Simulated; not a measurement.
# Sc2Si2O7 (C2/m), small polaron or free hole, part 2 of 2

Aim: find out whether an added hole stays on one O atom in Sc2Si2O7 (C2/m) by distorting the lattice there, how its energy compares with the band edge, and how the answer depends on the level of theory. The model is a cell of 132 host atoms.

Plane-wave PAW DFT, PBE0 form with 0.278 exact exchange; relaxation of all atoms of a supercell at fixed charge in a uniform background.

So far: Set-up; Relaxation with the hole, PBE0 (α = 0.278).

In doubt: the hybrid run may have settled on a false gap or state (step 2), so the values of those runs are not to be relied on.

### Step 2. Relaxation with the hole, PBE0 (α = 0.278) (continued)

Step by step:

```csv
step,energy less that of the first step (eV),largest force component (eV/Å)
1,0.0000,2.7304
2,-1.1799,1.6639
3,-1.1182,1.8333
4,-1.6737,0.2818
5,-1.6969,0.2353
6,-1.7091,0.1811
7,-1.7175,0.1427
8,-1.7222,0.1285
9,-1.7279,0.1042
10,-1.7320,0.2126
11,-1.7374,0.3178
12,-1.7253,0.4836
13,-1.7503,0.0568
14,-1.7415,0.2174
15,-1.7516,0.0933
16,-1.7308,0.1853
17,-1.7534,0.0260
```

Relaxation steps 3, 12, 14, 16 were tried and not accepted.

The atoms that moved most (Å, from the sites as typed, ahead of the random displacement):

```csv
atom,dx,dy,dz,length
O22,0.124,0.000,-0.178,0.216
O21,-0.119,0.000,0.179,0.215
O119,-0.059,-0.002,-0.115,0.130
O20,0.059,0.000,0.113,0.128
Si14,-0.039,0.000,-0.107,0.114
O19,0.046,-0.010,0.074,0.088
O16,0.045,0.009,0.074,0.087
O18,-0.043,-0.010,-0.072,0.084
```

The moves above count from the input, in which the atoms at the trial site were already displaced.

Neighbours of the ideal centre at the end:

```csv
atom,distance (Å)
O21,0.220
Si15,1.740
Sc13,2.181
Sc12,2.181
O119,2.434
O22,2.499
O11,2.662
Si14,2.676
```

Largest moments: 0.40 μB on O21, 0.39 μB on O22 and 0.02 μB on O119. The sizes of the moments in the atoms' spheres add to about 0.9 μB, shared by 2.4 atoms in effect, 96 % of it within 3.2 Å of the largest: the carrier is localised at or next to the trial site.

### Step 3. The states that it is compared with

Its energy has a meaning only beside the cell without the carrier and the carrier left in the undistorted cell, under the same functional.

Times on 1 × NVIDIA GB200 with 32 threads of Arm Neoverse V2, shared host:

```csv
charge,start,kind,largest moment on one atom (μB),time
0,ideal sites,relaxation,-,20 s
+1,the relaxed neutral cell,"single point, state in doubt",0.03,14 s
```

Distances from O21, which holds the largest moment, without and with the hole:

```csv
atom,without (Å),with (Å),change (Å)
Si15,1.63,1.67,0.04
Sc13,2.10,2.27,0.17
Sc12,2.10,2.27,0.17
O22,2.71,2.28,-0.43
```

The hole binds O21 and O22 into a pair, 2.71 Å apart without it and 2.28 Å with it.

### Step 4. States in the gap, PBE0 (α = 0.278)

A single point on the relaxed atoms asks for the levels and how far each is spread.

qp1_M1_trap.hyb/input.yaml reads:

```yaml
crystal:
  checkpoint: "../qp1_M1_trap.hrelax.run"
  host: checkpoint
total_charge: 1
basis:
  ecutwfc: 420
  xc_grid: 2
hamiltonian:
  xc: { preset: pbe0, exx: 0.278 }
kpoints:
  mp_grid: { grid: [1, 1, 1] }
magnetization:
  spin_polarized: true
  initial_magnetization: 1
  spin_locking: { lock_magnetization: hard }
scf:
  occupations: { method: fixed }
  max_iter: 100
output:
  forces: true
  charged_corrections:
    epsilon: [[3.73, 0.0, 0.05], [0.0, 3.63, 0.0], [0.05, 0.0, 3.43]]
    static_epsilon: [[12.14, 0.0, -0.56], [0.0, 10.01, 0.0], [-0.56, 0.0, 9.26]]
    defect_position: [0.303159, 0.303159, 0.426714]
  eigenvalues: true
  eigenstates: { localisation: true }
  efg: {}
checkpoint:
  read: "../qp1_M1_trap.hrelax.run"
  write: "../qp1_M1_trap.hyb.run"
  compress: false
  write_wavefunctions: true
  write_every: 100000
```

The run is started by

```bash
$ dft run input.yaml --threads 32 --pin off --max-ram 131891MiB --backend cuda --events-out ev --progress --plain --runs-dir out
```

Numbers of over 12 decimals in the logs are rounded to 6 here.

The log of the run:

```text
[...]
crystal.checkpoint: the structure is that of <dir>, a `relax` run, at its step 17: its result, under {"exchange":"pbe","correlation":"pbe","exx":{"coeff":0.278,"omega":null}} at a charge of 1 e; 132 atoms read, 1 with a starting moment; [...]
[...]
GPU FFT provider: cuFFT
GPU libraries: cuBLAS 13.8.1, cuFFT 12.4.0, cuSOLVER 12.3.2
[...]
Crystal: 132 atoms, lattice volume = 1511.841 Å³
Basis set: ecut = 420 eV, 29557 PW (Γ), exchange–correlation on 144×144×192 points (8 copies of the dense FFT grid, shifted against one another)
Bands: 564, of which v1, the nominal top of the filled ones, is band 432 counted from 1 (431 counted from 0)
Symmetry: 1 space group operations
[...]
k-points: 1
[...]
Stability of the state it starts from, as read at its close in the collinear treatment: not read, because the functional holds exact exchange (a hybrid, or Hartree-Fock), whose exchange loop this test does not read (fock_operator); its run was given moments
[...]
GPU buffer pool allocated for 497664 grid points (all kernels)
[...]
Frozen-core exchange: fock
[...]
SCF iter   2: F=-114433.943879 eV  HF=-114433.943879 eV  |Δ(HF+E_count)|=  6.40e-10  Δρ=2.75e-7 (↑2.45e-7 ↓2.75e-7)  dr2=8.13e-10  dr2_m=4.95e-10  M=1.000 μB ∫|m|=1.170 μB sched 1.00e-12)  Hψ=2490
SCF 1 converged in 2 iterations: F = -114433.943879 eV  dr2 = 8.13e-10
[...]
hybrid outer 1: dexx = +6.270e-11 eV, tail = 2.87e-9 eV
[...]
SCF 2 converged in 3 iterations: F = -114433.943879 eV  dr2 = 2.12e-11
[...]
Magnetization: 1.0000 μB (432.0000 up, 431.0000 down)
Absolute magnetization: 1.1721 μB (∫|ρ↑−ρ↓|, with the PAW one-centre terms)
[...]
Per-site moments (μB) at R_I (Å): [(-4.742720997353459e-6, 0.855515), (-4.729308495043799e-6, 0.855480), (2.5523124551219794e-5, 0.662621), [... 6 left out ...]
Free energy (F): -114433.943879 eV
[...]
Internal energy: -114433.943879 eV  (E = F + TS)
E sigma→0 (E₀):  -114433.943879 eV
Fermi energy:    4.495033 (↑ 4.495033, ↓ 4.493647) eV
[...]
--- Forces (eV/Å), atoms counted from 1 ---
  atom   1  Sc    -0.00162305     0.00867114    -0.00055682
  atom   2  Sc    -0.00427307    -0.00326856    -0.00268425
  [... 4 atoms left out ...]
  [... 126 more lines of this table ...]
  max |Σ_I F_I| component: 8.48e-6 eV/Å
--- PAW observables at the nuclei: V_zz in 10²¹ V/m², potentials from the cell's mean, atoms counted from 1 ---
  [...]
F Makov-Payne    = n/a  (the rows are of the electrons' constant alone; dft place-levels tells what screens the charge)
[...]
--- Band table (eV) ---
[...]
```

Run time: 17 s. Hardware: 1 × NVIDIA GB200 with 32 threads of Arm Neoverse V2, shared host; peak memory 3.3 GiB; 3 min of CPU time.

From eigenstates.tsv, first k-point; energies on the run's zero. The participation number counts the atoms that a state is spread over, of 132; bands count from 0.

```csv
spin,band,energy (eV),occupation,participation,largest share on,share
down,425,4.346,1.00,28.6,O66,0.06
down,426,4.348,1.00,26.2,O109,0.08
down,427,4.358,1.00,38.5,O108,0.05
down,428,4.362,1.00,31.3,O105,0.05
down,429,4.398,1.00,25.3,O131,0.07
down,430,4.494,1.00,40.2,O110,0.05
down,431,7.230,0.00,2.8,O21,0.43
down,432,11.932,0.00,29.5,Sc23,0.07
down,433,12.170,0.00,19.2,Sc13,0.10
down,434,12.290,0.00,25.4,Sc34,0.06
down,435,12.333,0.00,43.4,Sc2,0.06
up,426,4.345,1.00,28.1,O110,0.07
up,427,4.347,1.00,31.8,O55,0.06
up,428,4.358,1.00,38.4,O108,0.05
up,429,4.361,1.00,31.0,O105,0.05
up,430,4.397,1.00,25.5,O131,0.07
up,431,4.495,1.00,40.8,O110,0.05
up,432,11.930,0.00,29.2,Sc23,0.07
up,433,12.163,0.00,18.5,Sc13,0.10
up,434,12.288,0.00,26.0,Sc23,0.06
up,435,12.330,0.00,42.5,Sc2,0.06
up,436,12.411,0.00,20.7,Sc13,0.10
```

Under PBE0 form with 0.278 exact exchange at the zone centre alone, the highest filled state is spin up, spread over 41 of 132 atoms, and the lowest empty one, 2.73 eV above it, is spin down, spread over 3 of 132 atoms.

The largest moments in the atoms' spheres: O21 0.40, O22 0.39, O119 0.02, O20 0.02, O8 0.00, O5 0.00 μB.

Isotropic hyperfine couplings from the contact spin densities (Fermi contact term with core polarisation, no dipolar part), the largest:

```csv
atom,isotope,distance from the centre (Å),contact spin density (e/Å³),A (MHz)
O21,17O,0.22,0.727,-65.3
O22,17O,2.50,0.725,-65.2
Si15,29Si,1.74,-0.123,16.2
Si14,29Si,2.68,-0.121,15.9
O119,17O,2.43,0.0958,-8.6
O20,17O,4.25,0.0909,-8.2
Sc12,45Sc,2.18,-0.0290,-4.7
Sc13,45Sc,2.18,-0.0289,-4.7
Sc23,45Sc,3.99,-0.0285,-4.6
Sc24,45Sc,3.99,-0.0284,-4.6
```

### Step 5. Placing the level against the band edges

A charged cell interacts with its images and has another zero of potential than the host, so place-levels corrects and aligns it with a run of the defect-free crystal.

levels.hyb.yaml reads:

```yaml
host:
  run: host.hyb.run
states: [qp1_M1_trap.hyb.run, q0_ideal.hyb.run]
geometry_from:
  qp1_M1_trap.hyb.run: qp1_M1_trap.hrelax.run
  q0_ideal.hyb.run: q0_ideal.hrelax.run
  host.hyb.run: host.hrelax.run
chemical_potentials: {}
```

The run is started by

```bash
$ dft place-levels levels.hyb.yaml -- --threads 32 --pin off --max-ram 131891MiB
```

The log of the run:

```text
(+1/0) 0.835 eV above the valence edge, 6.650 eV under the conduction edge
formation energy of charge +1: -0.835 eV with the Fermi level at the valence edge
formation energy of charge 0: +0.000 eV with the Fermi level at the valence edge
  edges by {"exchange":"pbe","correlation":"pbe","exx":{"coeff":0.278,"omega":null}}, gap 7.485 eV; the host is sampled to repeats of 10.68 Å
  the defect's cells are sampled to repeats of 10.68 Å, like sampling
  charge +1: -114433.7773 eV with its correction of +0.167 eV, at epsilon [[12.14, 0, -0.56], [0, 10.01, 0], [-0.56, 0, 9.26]], aligned at sites: +0.0021 eV, mean over 79 atomic sites at or beyond 5.34 Å from the host's site at [0.3028, 0.3028, 0.4268] by the [...]
  charge +1: by its spins about the atoms it stands at 0.251 0.251 0.499, with an rms radius of about 1.9 Å (1.1 1.1 1.2 Å across the planes of the cell's vectors)
  charge 0: +0.000 eV for its dipole among its images, +0.000 omitted
  of the host: a hybrid's levels can ripple along a path where its exchange mesh is coarse, and an extremum then takes the crest, of which none of its warnings tells: converge the edges in the exchange mesh (kpoints.mp_grid)
  of states[0] (qp1_M1_trap.hyb.run): its only k-point is the zone centre, where a defect's energies can be off by tenths of an eV or more: see "From the zone centre to a mesh" in the quickstart; [...]
  of states[1] (q0_ideal.hyb.run): its only k-point is the zone centre, where a defect's energies can be off by tenths of an eV or more: see "From the zone centre to a mesh" in the quickstart
```

The job ended after 0.17 s (32 threads).

Counted from the neutral cell, this state lies 0.83 eV below a free hole at the valence top.

### Step 6. Koopmans check

With the atoms held, the hole is filled again. If the energy is linear in the filling of the trapped state, its one-particle level equals the difference of the two total energies; the miss tells whether the cure for self-interaction is too weak or too strong.

vertical.hyb.yaml reads:

```yaml
host:
  run: host.hyb.run
states: [qp1_M1_trap.hyb.run, q0_ideal.hyb.run]
geometry_from:
  qp1_M1_trap.hyb.run: qp1_M1_trap.hrelax.run
  q0_ideal.hyb.run: q0_ideal.hrelax.run
  host.hyb.run: host.hrelax.run
  qp1_M1_trap.hyb.at_q0.run: qp1_M1_trap.hrelax.run
chemical_potentials: {}
epsilon:
  - [3.73, 0.0, 0.05]
  - [0.0, 3.63, 0.0]
  - [0.05, 0.0, 3.43]
static_epsilon:
  - [12.14, 0.0, -0.56]
  - [0.0, 10.01, 0.0]
  - [-0.56, 0.0, 9.26]
vertical:
  - { from: qp1_M1_trap.hyb.run, to: qp1_M1_trap.hyb.at_q0.run, alignment: { sites: { defect_position: [0.303159, 0.303159, 0.426714] } } }
```

The run is started by

```bash
$ dft place-levels vertical.hyb.yaml -- --threads 32 --pin off --max-ram 131891MiB
```

The log of the run:

```text
[...]
(+1/0) 0.835 eV above the valence edge, 6.650 eV under the conduction edge
formation energy of charge +1: -0.835 eV with the Fermi level at the valence edge
formation energy of charge 0: +0.000 eV with the Fermi level at the valence edge
vertical +1 to 0: -4.992 eV against the conduction edge, +2.493 eV against the valence edge
  from vertical[0].from (qp1_M1_trap.hyb.run) to vertical[0].to (qp1_M1_trap.hyb.at_q0.run): correction +0.151 eV (with -0.002 eV of the moments' energy among images, +0.002 omitted), at epsilon [[3.73, 0, 0.05], [0, 3.63, 0], [0.05, 0, 3.43]], the first's at [...]
  one-particle level at charge +1: +2.423 eV over the valence edge, correction -0.334 eV
  of that level: its mesh has one k-point along a cell vector, or a list of points, so that it can be tenths of an eV off: output.eigenstates.nscf_kmesh removes part of the error, and two divisions an axis in kpoints.mp_grid remove most of it
  one-particle level at charge 0: +2.531 eV over the valence edge, correction +0.635 eV
[...]
the defect's cells are sampled to repeats of 10.68 Å, like sampling
[...]
charge +1: by its potential at epsilon [[3.73, 0, 0.05], [0, 3.63, 0], [0.05, 0, 3.43]] it stands at 0.251 0.251 0.499, with an rms radius of about 0.5 Å (0.0 0.0 0.5 Å across the planes of the cell's vectors)
  charge 0: +0.000 eV for its dipole among its images, +0.000 omitted
[...]
of vertical[0].from (qp1_M1_trap.hyb.run): its only k-point is the zone centre, where a defect's energies can be off by tenths of an eV or more: see "From the zone centre to a mesh" in the quickstart; [...]
  of vertical[0].to (qp1_M1_trap.hyb.at_q0.run): its only k-point is the zone centre, where a defect's energies can be off by tenths of an eV or more: see "From the zone centre to a mesh" in the quickstart; [...]
```

The job ended after 0.31 s (32 threads).

For the trial state:

```csv
vertical level from total energies (eV),its correction (eV),one-particle level at charge +1 (eV),at charge 0 (eV)
2.49,0.15,2.42,2.53
```

All above the valence top and corrected for the images. The level at charge +1 misses the vertical level by 0.07 eV, less than the image corrections that enter it (-0.33 eV on the one-particle level, 0.15 eV on the vertical one), so the test is rough.

### Step 7. Relaxing again with PBEsol

As a control, the same structure relaxes without exact exchange or U. The start is the structure of PBE0 (α = 0.278).

qp1_M1_trap.semirelax/input.yaml reads:

```yaml
crystal:
  checkpoint: "../qp1_M1_trap.hrelax.run"
  host: checkpoint
total_charge: 1
basis:
  ecutwfc: 420
  xc_grid: 2
hamiltonian:
  xc: pbesol
kpoints:
  mp_grid: { grid: [1, 1, 1] }
magnetization:
  spin_polarized: true
  initial_magnetization: 1
  spin_locking: { lock_magnetization: hard }
scf:
  occupations: { method: fermi_dirac, width: 0.01 }
  max_iter: 100
output:
  forces: true
  charged_corrections:
    epsilon: [[3.73, 0.0, 0.05], [0.0, 3.63, 0.0], [0.05, 0.0, 3.43]]
    static_epsilon: [[12.14, 0.0, -0.56], [0.0, 10.01, 0.0], [-0.56, 0.0, 9.26]]
    defect_position: [0.303159, 0.303159, 0.426714]
relax:
  f_tol: 0.02
  max_steps: 60
  escape_saddle: false
checkpoint:
  read: "../qp1_M1_trap.hrelax.run"
  write: "../qp1_M1_trap.semirelax.run"
  compress: false
  write_wavefunctions: true
  write_every: 100000
```

The run is started by

```bash
$ dft run input.yaml --threads 32 --pin off --max-ram 131891MiB --backend cuda --events-out ev --progress --plain --runs-dir out
```

Run time: 7.5 s. Hardware: 1 × NVIDIA GB200 with 32 threads; peak memory 2.4 GiB; 30 s of CPU time.

The relaxation took 5 steps and gained 0.59 eV, a gain that holds the host's own adjustment to the other functional too.

From the single point at the end of this step. The sizes of the moments in the atoms' spheres add to about 0.8 μB, shared by more than 30 atoms in effect: the carrier has spread out.

No level is given here: the program refused to align this charged cell with the host.

### Step 8. All levels of theory side by side

```csv
level of theory,atoms,gap (eV),atoms that share the moment,localised,energy against the free hole (eV),Koopmans miss (eV),time for the trial state
PBE0 (α = 0.278) †,relaxed,7.48,2.4,yes,-0.83,-0.07,3 min
PBEsol,relaxed,-,more than 30,no,-,-,13 s
```

† Here the hybrid relaxation or its single point carries a warning about the state that it reached (a narrow gap in its semilocal warm-up or between frontier levels), so a lower state with the carrier may exist.

### Step 9. Outcome

* carrier localised (PBEsol): no
* state found, lowest state in doubt (PBE0 (α = 0.278)): localised

With PBE0 (α = 0.278) the hole is localised, shared by O21 and O22, and lies 0.83 eV below the free carrier: a stable small polaron at this level. The hybrid relaxation or its single point carries a warning about the state that it reached (a narrow gap in its semilocal warm-up or between frontier levels), so a lower state with the carrier may exist; the numbers describe the state found. The hole binds O21 and O22 into a pair, 2.71 Å apart without it and 2.28 Å with it (PBE0 (α = 0.278)). The answer hangs on the method: localised after relaxing with PBE0 (α = 0.278), spread with PBEsol. Semilocal functionals favour spread carriers, so their answer alone decides nothing. PBE0 (α = 0.278) meets the Koopmans condition for the level at charge +1 within 0.07 eV, which is inside the error of levels at one k-point in a cell of this size. A relaxation step took 9.5 s with PBE0 (α = 0.278) and 1.5 s with PBEsol. The point with the carrier in the undistorted cell ran without the search for lower states. One trial site was relaxed, so another site or form can lie lower. What this leaves open: sampling at the zone centre alone can move energies of charged and open-shell states by tenths of an eV or more in cells of this size.

[Logs are printed without paths, hosts, clocks, repeated set-up lines and the standing remarks that a program may print on its own settings, such as how far it seeks lower states.]

[Hosts, paths, dates, database ids (printed as entryN), source tags and the programs' standing remarks are cut or masked in the printed files.]

[For some hosts the program warned that the k-mesh of the response run may be too coarse for force constants and the static dielectric constant; such warnings are not shown here.]
